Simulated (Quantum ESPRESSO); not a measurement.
# AlN: pressure against volume, fitted and tested on a withheld row

System: AlN, 1 Al and 1 N in the cell, space group F-43m. From the study “AlN (F-43m): the optical phonon under strain”.

Method: DFT LDA, scalar-relativistic, plane waves, GBRV ultrasoft pseudopotentials (Quantum ESPRESSO 7.5). Settings shared by all rows: cutoff 55 Ry, 8×8×8 k-mesh, fixed occupations, SCF threshold 1.00e-12 Ry.

Each row is one run; the cell is scaled evenly and the fractional positions agree within 0.0002.

Computed values, one withheld (times on 4 MPI ranks of Intel Xeon at 2.60GHz (Ice Lake), shared host):

| volume (Å³/atom) | pressure (GPa) | time |
| --- | --- | --- |
| 9.6622 | 14.60 | 2.8 s |
| 9.9705 | 6.70 | 2.9 s |
| 10.279 | ? | 3 s |
| 10.587 | -6.00 | 3.2 s |
| 10.896 | -11.07 | 3.5 s |

Choose a law, fit it, and give the withheld pressure (volume = 10.279 Å³/atom).

**Law.** The bulk modulus is B = −dP/d ln V, and it changes with volume, so the pressure is fitted as a parabola in u = ln(V/10.279). In symbols, P = c0 + c1 u + c2 u², with pressure in GPa.

**Fit.** Least squares on 4 rows gives c0 = -0.12801, c1 = -211.94 and c2 = 418.761.

| volume (Å³/atom) | u | computed | fit | computed − fit |
| --- | --- | --- | --- | --- |
| 9.6622 | -0.061882 | 14.60 | 14.591 | 0.009 |
| 9.9705 | -0.030472 | 6.70 | 6.719 | -0.019 |
| 10.587 | 0.029524 | -6.00 | -6.020 | 0.020 |
| 10.896 | 0.058293 | -11.07 | -11.060 | -0.010 |

At V = 10.279, where u = 0, the slope gives B = −dP/d ln V = 212 GPa. The fit crosses zero pressure at u = -6.0e-4, V = 10.27 Å³/atom.

**Prediction.** At volume = 10.279 Å³/atom, u = 0, so the law predicts -0.128 GPa. The computed value is -0.12 GPa, 0.008 above the prediction. The row lies between fitted rows, so this is an interpolation.

[Hosts, paths, dates, database ids (printed as entryN), source tags and the programs' standing remarks are cut or masked in the printed files.]
